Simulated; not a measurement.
**Formation energy and levels of the substitutional impurity K_Mg in MgF2 (P4_2/mnm)**

Charge states of K_Mg in MgF2 (P4_2/mnm), set against the band edges. Model: a cell of 72 host atoms with 1 Mg taken out and 1 K put in.

Main program and level: unnamed code; place-levels on PBEsol runs: charge-transition levels and formation energies with image-charge correction and potential alignment at the atomic sites; PAW set soft_1.

**1. Starting point**

The cell holds 72 atoms: 23 Mg, 48 F and 1 K. Cell: a = 9.279 Å, b = 9.279 Å, c = 9.191 Å, α = 90.0°, β = 90.0°, γ = 90.0°. It derives from MgF2 (space group P4_2/mnm). Nearest the centre at fractional (0.500, 0.500, 0.667): K68 at 0.00 Å, F15 at 1.99 Å, F71 at 1.99 Å, F28 at 2.00 Å, F54 at 2.00 Å, F34 at 2.00 Å, F48 at 2.00 Å, Mg62 at 3.06 Å.

Coordinates:

```xyz
72
Lattice="9.2787 0.0000 0.0000 0.0000 9.2787 0.0000 0.0000 0.0000 9.1909" Properties=species:S:1:pos:R:3 pbc="T T T"
Mg    2.3197    2.3197    1.5318
Mg    0.0000    0.0000    0.0000
F     3.2315    3.2315    0.0000
F     3.7276    0.9118    1.5318
F     1.4079    1.4079    0.0000
F     0.9118    3.7276    1.5318
Mg    2.3197    2.3197    4.5955
Mg    0.0000    0.0000    3.0636
F     3.2315    3.2315    3.0636
F     3.7276    0.9118    4.5955
F     1.4079    1.4079    3.0636
F     0.9118    3.7276    4.5955
Mg    2.3197    2.3197    7.6591
Mg    0.0000    0.0000    6.1273
F     3.2315    3.2315    6.1273
F     3.7276    0.9118    7.6591
F     1.4079    1.4079    6.1273
F     0.9118    3.7276    7.6591
Mg    2.3197    6.9591    1.5318
Mg    0.0000    4.6394    0.0000
F     3.2315    7.8709    0.0000
F     3.7276    5.5512    1.5318
F     1.4079    6.0472    0.0000
F     0.9118    8.3669    1.5318
Mg    2.3197    6.9591    4.5955
Mg    0.0000    4.6394    3.0636
F     3.2315    7.8709    3.0636
F     3.7276    5.5512    4.5955
F     1.4079    6.0472    3.0636
F     0.9118    8.3669    4.5955
Mg    2.3197    6.9591    7.6591
Mg    0.0000    4.6394    6.1273
F     3.2315    7.8709    6.1273
F     3.7276    5.5512    7.6591
F     1.4079    6.0472    6.1273
F     0.9118    8.3669    7.6591
Mg    6.9591    2.3197    1.5318
Mg    4.6394    0.0000    0.0000
F     7.8709    3.2315    0.0000
F     8.3669    0.9118    1.5318
F     6.0472    1.4079    0.0000
F     5.5512    3.7276    1.5318
Mg    6.9591    2.3197    4.5955
Mg    4.6394    0.0000    3.0636
F     7.8709    3.2315    3.0636
F     8.3669    0.9118    4.5955
F     6.0472    1.4079    3.0636
F     5.5512    3.7276    4.5955
Mg    6.9591    2.3197    7.6591
Mg    4.6394    0.0000    6.1273
F     7.8709    3.2315    6.1273
F     8.3669    0.9118    7.6591
F     6.0472    1.4079    6.1273
F     5.5512    3.7276    7.6591
Mg    6.9591    6.9591    1.5318
Mg    4.6394    4.6394    0.0000
F     7.8709    7.8709    0.0000
F     8.3669    5.5512    1.5318
F     6.0472    6.0472    0.0000
F     5.5512    8.3669    1.5318
Mg    6.9591    6.9591    4.5955
Mg    4.6394    4.6394    3.0636
F     7.8709    7.8709    3.0636
F     8.3669    5.5512    4.5955
F     6.0472    6.0472    3.0636
F     5.5512    8.3669    4.5955
Mg    6.9591    6.9591    7.6591
K     4.6394    4.6394    6.1273
F     7.8709    7.8709    6.1273
F     8.3669    5.5512    7.6591
F     6.0472    6.0472    6.1273
F     5.5512    8.3669    7.6591
```

Known beforehand: the electronic dielectric constant, (2.03, 2.03, 2.06), and the static one, (5.73, 5.73, 4.84), from a response run on this crystal (DFPT, PBEsol) at that run's own cell.

The cell's shortest repeat is 9.2 Å.

**2. What was run first**

A transition level is the Fermi level at which two charge states cost the same, so each charge needs its own total energy, at its own relaxed structure.

Each atom starts 0.05 Å or so off its site in a random direction: a symmetric start keeps its symmetry, and would miss off-centre moves and Jahn–Teller distortions. Forces are taken at one point at (¼, ¼, ¼). The cell holds 1 electron more than the neutral one, with a uniform background that keeps it neutral on the whole.

The sampling was tested on the host first: at the k-points planned (1x1x1 shifted 0.25 0.25 0.25) its energy lies 0.000 eV an atom from the dense-mesh value, under the bound of 0.02 eV set for this test; that bounds the host's error, not the defect's.

One of the inputs; charge, spin and start change from state to state.

qm1.relax/input.yaml reads:

```yaml
crystal:
  lattice:
    - [4.63936861, 0.0, 0.0]
    - [0.0, 4.63936861, 0.0]
    - [0.0, 0.0, 3.06364118]
  atoms:
    - { symbol: Mg, position: [0.5, 0.5, 0.5] }
    - { symbol: Mg, position: [0.0, 0.0, 0.0] }
    - { symbol: F, position: [0.69653738, 0.69653738, 0.0] }
    - { symbol: F, position: [0.80346262, 0.19653738, 0.5] }
    - { symbol: F, position: [0.30346262, 0.30346262, 0.0] }
    - { symbol: F, position: [0.19653738, 0.80346262, 0.5] }
  supercell: [2, 2, 3]
  defects: [{ substitution: { at: 67, symbol: K } }]
total_charge: -1
basis:
  ecutwfc: 420
  xc_grid: 2
hamiltonian:
  xc: pbesol
  pseudopotentials: { kind: paw, paw: { folder: soft_1 }, xc_functional: pbe }
kpoints:
  mp_grid: { grid: [1, 1, 1], shift: [0.25, 0.25, 0.25] }
scf:
  occupations: { method: fixed }
  max_iter: 80
output:
  forces: true
  charged_corrections: { epsilon: [2.03, 2.03, 2.06], static_epsilon: [5.73, 5.73, 4.84] }
relax:
  f_tol: 0.02
  max_steps: 80
  random_displacement: { amplitude: 0.05, seed: 7308 }
checkpoint:
  write: "../qm1.relax.run"
  compress: false
  write_wavefunctions: true
  write_every: 100000
```

Command:

```bash
dft run input.yaml --threads 4 --pin off --max-ram 15073MiB --backend cpu --events-out ev --progress --plain --runs-dir out
```

Defect states can disperse in a cell of this size, so the energy is taken again at a 2×2×2 shifted mesh, on the relaxed structure.

The run of this state that the levels use, under PBEsol:

qm1.point/input.yaml reads:

```yaml
crystal:
  checkpoint: "../qm1.relax.run"
  host: checkpoint
total_charge: -1
basis:
  ecutwfc: 420
  xc_grid: 2
hamiltonian:
  xc: pbesol
  pseudopotentials: { kind: paw, paw: { folder: soft_1 }, xc_functional: pbe }
kpoints:
  mp_grid: { grid: [2, 2, 2], shift: [0.5, 0.5, 0.5] }
scf:
  occupations: { method: fermi_dirac, width: 0.01 }
  max_iter: 80
output:
  forces: true
  eigenvalues: true
  charged_corrections:
    epsilon: [2.03, 2.03, 2.06]
    static_epsilon: [5.73, 5.73, 4.84]
    defect_position: [0.5, 0.5, 0.666667]
  eigenstates: { localisation: true }
  populations: true
  band_densities: [{ bands: [v1, v1] }, { bands: [c1, c1] }]
  write_density: true
  write_potential: true
  volumetric_format: npy
  elf: true
checkpoint:
  read: "../qm1.relax.run"
  write: "../qm1.point.run"
  compress: false
  write_wavefunctions: false
  write_every: 100000
```

Relaxations under PBEsol at one point at (¼, ¼, ¼); times on 4 threads of AMD EPYC 7R13 (Zen 3), shared host:

```tsv
charge	moment (μB)	occupations	outcome	steps	largest displacement against the far atoms (Å)	time
−1	0	fixed	converged	6	0.38	76 s
0	1	fixed	converged	7	0.39	5.7 min
+1	0	fixed	not converged	-	-	65 s
+1	0	fermi-dirac	converged	7	0.40	2.7 min
+1	2	fixed	not converged	3	-	4.2 min
+1	2	fermi-dirac	converged	17	0.51	15 min
```

Single points under PBEsol at a 2×2×2 shifted mesh; times on 4 threads of AMD EPYC 7R13 (Zen 3), shared host:

```tsv
charge	moment (μB)	occupations	outcome	time
−1	0	fermi-dirac	converged	42 s
0	1	fermi-dirac	converged	5.3 min
+1	0	fermi-dirac	converged	2.1 min
+1	2	fermi-dirac	converged	6 min
```

Distances (Å) from K68 to the nearest atoms after relaxation with PBEsol:

```tsv
charge	moment (μB)	1.	2.	3.	4.	5.	6.
−1	0	F 2.28	F 2.28	F 2.37	F 2.37	F 2.38	F 2.38
0	1	F 2.27	F 2.27	F 2.38	F 2.38	F 2.38	F 2.38
+1	0	F 2.28	F 2.28	F 2.38	F 2.38	F 2.39	F 2.39
+1	2	F 2.29	F 2.29	F 2.34	F 2.34	F 2.44	F 2.45
```

**3. Placing the levels, PBEsol**

A charged cell interacts with its images and the background, and its potential has another zero than the host's. place-levels removes the first by a point-charge model, screened by the static dielectric constant since the ions have relaxed around the charge, and the second by comparing potentials at atoms far from the defect.

The host is a run of the defect-free crystal in the same cutoffs, grids and k-points, so that basis and sampling errors cancel in part in the differences. Its band edges come from a run of the primitive cell that searches the zone for them. The host is run in a cell of 18 atoms on a matching mesh. Chemical potentials are energies per atom of Mg (hcp) and K (bcc), run with the same functional and cutoff.

levels.point.yaml reads:

```yaml
host:
  run: host.point.run
  levels_from: { run: edges.point.run }
states: [qm1.point.run, q0_M1.point.run, qp1.point.run, qp1_M2.point.run]
geometry_from:
  qm1.point.run: qm1.relax.run
  q0_M1.point.run: q0_M1.relax.run
  qp1.point.run: qp1.relax_smeared.run
  qp1_M2.point.run: qp1_M2.relax_smeared.run
  host.point.run: host.relax.run
chemical_potentials:
  Mg:
    energy: -1912.054729
    dataset: "<sha256 of the dataset>"
  K:
    energy: -1516.030681
    dataset: <sha256 of the dataset>
epsilon: [2.03, 2.03, 2.06]
static_epsilon: [5.73, 5.73, 4.84]
vertical:
  - { from: qm1.point.run, to: qm1.point_neutral.run }
  - { from: qp1.point.run, to: qp1.point_neutral.run }
  - { from: qp1_M2.point.run, to: qp1_M2.point_neutral.run }
```

Command:

```bash
dft place-levels levels.point.yaml -- --threads 4 --pin off --max-ram 15073MiB
```

Numbers of over 12 decimals in the logs are rounded to 6 here.

The program printed:

```text
[... repeated set-up lines and file paths are left out, and long positions are rounded to six places ...]
(+1/0) 0.000 eV above the valence edge (-0.274 eV without the band-filling correction), 6.887 eV under the conduction edge
(0/-1) 0.452 eV above the valence edge, 6.436 eV under the conduction edge
formation energy of charge +1: +7.311 eV with the Fermi level at the valence edge
formation energy of charge 0: +7.311 eV with the Fermi level at the valence edge
formation energy of charge -1: +7.763 eV with the Fermi level at the valence edge
vertical -1 to 0: no energy, since no alignment is typed
  the change from vertical[0].from (qm1.point.run) to vertical[0].to (qm1.point_neutral.run): by its potential at epsilon [2.03, 2.03, 2.06] it stands at 0.500 0.500 0.667, with an rms radius of about 5.3 Å (2.6 2.6 3.8 Å across the planes of the cell's [...]
vertical +1 to 0: no energy, since no alignment is typed
  the change from vertical[1].from (qp1.point.run) to vertical[1].to (qp1.point_neutral.run): by its potential at epsilon [2.03, 2.03, 2.06] it stands at 0.501 0.498 0.168, with an rms radius of about 6.4 Å (3.5 3.5 4.0 Å across the planes of the cell's [...]
vertical +1 to 0: no energy, since no alignment is typed
  the change from vertical[2].from (qp1_M2.point.run) to vertical[2].to (qp1_M2.point_neutral.run): by its potential at epsilon [2.03, 2.03, 2.06] it stands at 0.474 0.526 0.666, with an rms radius of about 5.8 Å (2.9 2.9 4.2 Å across the planes of the cell's [...]
  edges by pbesol of host.levels_from (edges.point.run), its mesh sampled to repeats of 27.57 Å (the valence edge +0.099 eV and the conduction edge -0.585 eV from those of the host's own run), gap 6.887 eV; the host is sampled to repeats of 26.12 Å
  the defect's cells are sampled to repeats of 26.12 Å, like sampling
  charge +1: -84029.3678 eV with its correction of +0.211 eV, at epsilon [5.73, 5.73, 4.84], aligned at sites: -0.1956 eV, mean over 37 atomic sites at or beyond 4.60 Å from the defect at [0.5000, 0.5000, 0.6667], with +0.000000 for the charge's moments and [...]
  states[2] (qp1.point.run): levels filled in part (TS 0.012 eV): its energy is of no whole electron's
  charge 0: +0.000 eV for its dipole among its images, +0.000 omitted
  states[1] (q0_M1.point.run): levels filled in part (TS 0.008 eV): its energy is of no whole electron's
  charge -1: -84024.7802 eV with its correction of +0.339 eV, at epsilon [5.73, 5.73, 4.84], aligned at sites: +0.0682 eV, mean over 37 atomic sites at or beyond 4.60 Å from the defect at [0.5000, 0.5000, 0.6667], with -0.046759 for the charge's moments and [...]
  charge +1: states[3] (qp1_M2.point.run) stands 0.003 eV higher, with a moment of 2.00 μB against 0.00
  states[3] (qp1_M2.point.run): levels filled in part (TS 0.013 eV): its energy is of no whole electron's
  of states[2] (qp1.point.run): it parts from the run at its places by a charge that spreads by about 4 Å along one vector (1.6 Å or more is wide), by its potential at epsilon [2.03, 2.03, 2.06], taken for that of held ions (one typed too small widens it), [...]
  of states[1] (q0_M1.point.run): its alignment with the host at atomic sites is doubtful: the mean over the far sites moves by +0.0508 eV from their farther parts to their nearer, more than 0.05 eV. [...]
  of states[0] (qm1.point.run): it parts from the run at its places by a charge that spreads by about 3.8 Å along one vector (1.6 Å or more is wide), by its potential at epsilon [2.03, 2.03, 2.06], taken for that of held ions (one typed too small widens it), [...]
  of states[3] (qp1_M2.point.run): it parts from the run at its places by a charge that spreads by about 4.2 Å along one vector (1.6 Å or more is wide), by its potential at epsilon [2.03, 2.03, 2.06], taken for that of held ions (one typed too small widens [...]
  of vertical[0].from (qm1.point.run): its displacements don't fall off away from the defect: farther atoms stand 0.01 Å off the host's places. [...]
  vertical[0].to (qm1.point_neutral.run): levels filled in part (TS 0.006 eV): its energy is of no whole electron's
  of vertical[0].to (qm1.point_neutral.run): its displacements don't fall off away from the defect: farther atoms stand 0.01 Å off the host's places. [...]
  vertical[1].from (qp1.point.run): levels filled in part (TS 0.012 eV): its energy is of no whole electron's
  of vertical[1].from (qp1.point.run): it parts from the run at its places by a charge that spreads by about 4 Å along one vector (1.6 Å or more is wide), by its potential at epsilon [2.03, 2.03, 2.06], taken for that of held ions (one typed too small widens [...]
  vertical[1].to (qp1.point_neutral.run): levels filled in part (TS 0.009 eV): its energy is of no whole electron's
  vertical[2].from (qp1_M2.point.run): levels filled in part (TS 0.013 eV): its energy is of no whole electron's
  of vertical[2].from (qp1_M2.point.run): its displacements don't fall off away from the defect: farther atoms stand 0.023 Å off the host's places. [...]
  vertical[2].to (qp1_M2.point_neutral.run): levels filled in part (TS 0.015 eV): its energy is of no whole electron's
  of vertical[2].to (qp1_M2.point_neutral.run): its displacements don't fall off away from the defect: farther atoms stand 0.023 Å off the host's places. [...]
```

Elapsed: 0.86 s, on 4 threads of AMD EPYC 7R13 (Zen 3), shared host.

Levels between the charges placed, in eV above the valence top:

```tsv
	gap (eV)	(+1/0)	(0/−1)
PBEsol	6.89	0.00	0.45
```

Corrections by state:

```tsv
charge	moment (μB)	image terms and alignment (eV)	band filling (eV)	ε used	over the lowest of its charge, as the program ranks them, band filling apart (eV)
+1	0.0	0.211	-0.274	principal values (4.84, 5.73, 5.73)	0.000
0	1.0	0.000	-	-	0.000
−1	0.0	0.339	-	principal values (4.84, 5.73, 5.73)	0.000
+1	2.0	0.237	-	principal values (4.84, 5.73, 5.73)	0.003
```

The charged structures listed were also run neutral, and place-levels reads from each pair, by the potential or the spins, how wide the charge is by which they differ; that can be the carrier of either run.

```tsv
charge	rms radius (Å)	spread where it is widest against the cell (Å)	wide from (Å)	reading
+1	6.4	4.05	1.59	wide
−1	5.3	3.75	1.59	wide
```

The neutral runs of these pairs need not share the spin of the lowest neutral state, and very wide values only mean spread over the cell.

From the program's caveats on the states, each cut to its opening words:

- charge +1: it parts from the run at its places by a charge that spreads by about 4 Å along one vector (1.6 Å or more is wide), by its potential at epsilon [2.03, 2.03, [...]
- charge +1: a band-filling correction moves a carrier to the host's band edge, which changes its energy by -0.274 eV
- charge +1: its alignment with the host at atomic sites is doubtful: the mean over the far sites moves by +0.0756 eV from their farther parts to their nearer, more than [...]
- charge 0 (1 μB): its alignment with the host at atomic sites is doubtful: the mean over the far sites moves by +0.0508 eV from their farther parts to their nearer, more than [...]
- charge −1: it parts from the run at its places by a charge that spreads by about 3.8 Å along one vector (1.6 Å or more is wide), by its potential at epsilon [2.03, 2.03, [...]
- charge −1: its alignment with the host at atomic sites is doubtful: the mean over the far sites moves by +0.0581 eV from their farther parts to their nearer, more than [...]
- charge −1: its displacements don't fall off away from the defect: farther atoms stand 0.01 Å off the host's places
- charge +1 (2 μB): it parts from the run at its places by a charge that spreads by about 4.2 Å along one vector (1.6 Å or more is wide), by its potential at epsilon [2.03, 2.03, [...]
- charge +1 (2 μB): its displacements don't fall off away from the defect: farther atoms stand 0.023 Å off the host's places

The host's formation energy from the elements is -3.531 eV per atom; it sets how far the chemical potentials can move.

Limit set by the element alone; other compounds of these elements are not counted. Chemical potentials from the elements' reference states: F 0.00 eV, Mg -10.59 eV, K 0.00 eV. Formation energy by charge state (F-rich; gap 6.89 eV):

```tsv
charge	at valence top (eV)	at conduction bottom (eV)	correction included (eV)
+1	-3.28	3.61	-0.06
0	-3.28	-3.28	0.00
−1	-2.83	-9.72	0.34
```

```
Fermi level (eV)  lowest formation energy (eV)
            0.00                         -3.28
            0.63                         -3.46
            1.25                         -4.08
            1.88                         -4.71
            2.50                         -5.33
            3.13                         -5.96
            3.76                         -6.59
            4.38                         -7.21
            5.01                         -7.84
            5.64                         -8.47
            6.26                         -9.09
            6.89                         -9.72
```

Limit set by the element alone; other compounds of these elements are not counted. Chemical potentials from the elements' reference states: Mg 0.00 eV, F -5.30 eV, K 0.00 eV. Formation energy by charge state (Mg-rich; gap 6.89 eV):

```tsv
charge	at valence top (eV)	at conduction bottom (eV)	correction included (eV)
+1	7.31	14.20	-0.06
0	7.31	7.31	0.00
−1	7.76	0.88	0.34
```

Fermi level (eV), lowest formation energy (eV) and a bar from the least value:
```
     0.00       7.31 ##############################
     0.63       7.14 #############################
     1.25       6.51 ##########################
     1.88       5.89 #######################
     2.50       5.26 ####################
     3.13       4.63 ##################
     3.76       4.00 ###############
     4.38       3.38 ############
     5.01       2.75 #########
     5.64       2.13 ######
     6.26       1.50 ###
     6.89       0.88
```

**4. Summary of results**

```yaml
gap_of_the_host: 6.89 eV (PBEsol)
level_plus_1_over_0: 0.00 eV above the valence top (-0.27 eV above the valence top without the band-filling term)
level_0_minus_1: 0.45 eV above the valence top
lowest_of_the_charges_placed_just_above_the_valence_top_0p02_ev: 0
lowest_of_the_charges_placed_just_below_the_conduction_bottom_0p02_ev: −1
lowest_formation_energy_at_mid_gap_of_the_charges_run_f_rich: -6.27 eV
lowest_formation_energy_at_mid_gap_of_the_charges_run_mg_rich: 4.32 eV
```

In words: Of the charges placed (−1, 0 and +1), the lowest changes at 0.45 eV (0/−1) above the valence top, in a gap of 6.89 eV. Charges below −1 were not placed, so these runs say nothing of levels that involve them. States placed: +1 at 0 μB and 2 μB; 0 at 1 μB; −1 at 0 μB. Other spin states or structures, where not listed, weren't placed. The program finds carriers beyond a band edge of the host and adds a band-filling term at charge +1 (-0.27 eV); steps to such a charge show no bound level, and a defect level inside a band would be read the same way. K is taken at its element; compounds, which aren't counted here, bound the chemical potentials and would shift these formation energies. The lowest formation energy (F-rich) is negative across the gap, so the defect would form by itself: these chemical potentials lie beyond what competing compounds allow, or the host is unstable against it. The program doubts the alignment of potentials for at least one state, a sign that the cell is small. Limits: PBEsol makes the gap too small and tends to spread out bound carriers; where a gas molecule sets a chemical potential or the host's formation energy, its binding is uncorrected.

[Logs are printed without paths, hosts, clocks, repeated set-up lines and the standing remarks that a program may print on its own settings, such as how far it seeks lower states.]

[Hosts, paths, dates, database ids (printed as entryN), source tags and the programs' standing remarks are cut or masked in the printed files.]

[Where a table of states has a column of steps, it counts the stored structures, which are thinned; the runs took as many ionic steps or more.]

[A defect's name tells the site on which it was built; relaxed atoms can leave that site.]

[For some hosts the program warned that the k-mesh of the response run may be too coarse for force constants and the static dielectric constant; such warnings are not shown here.]
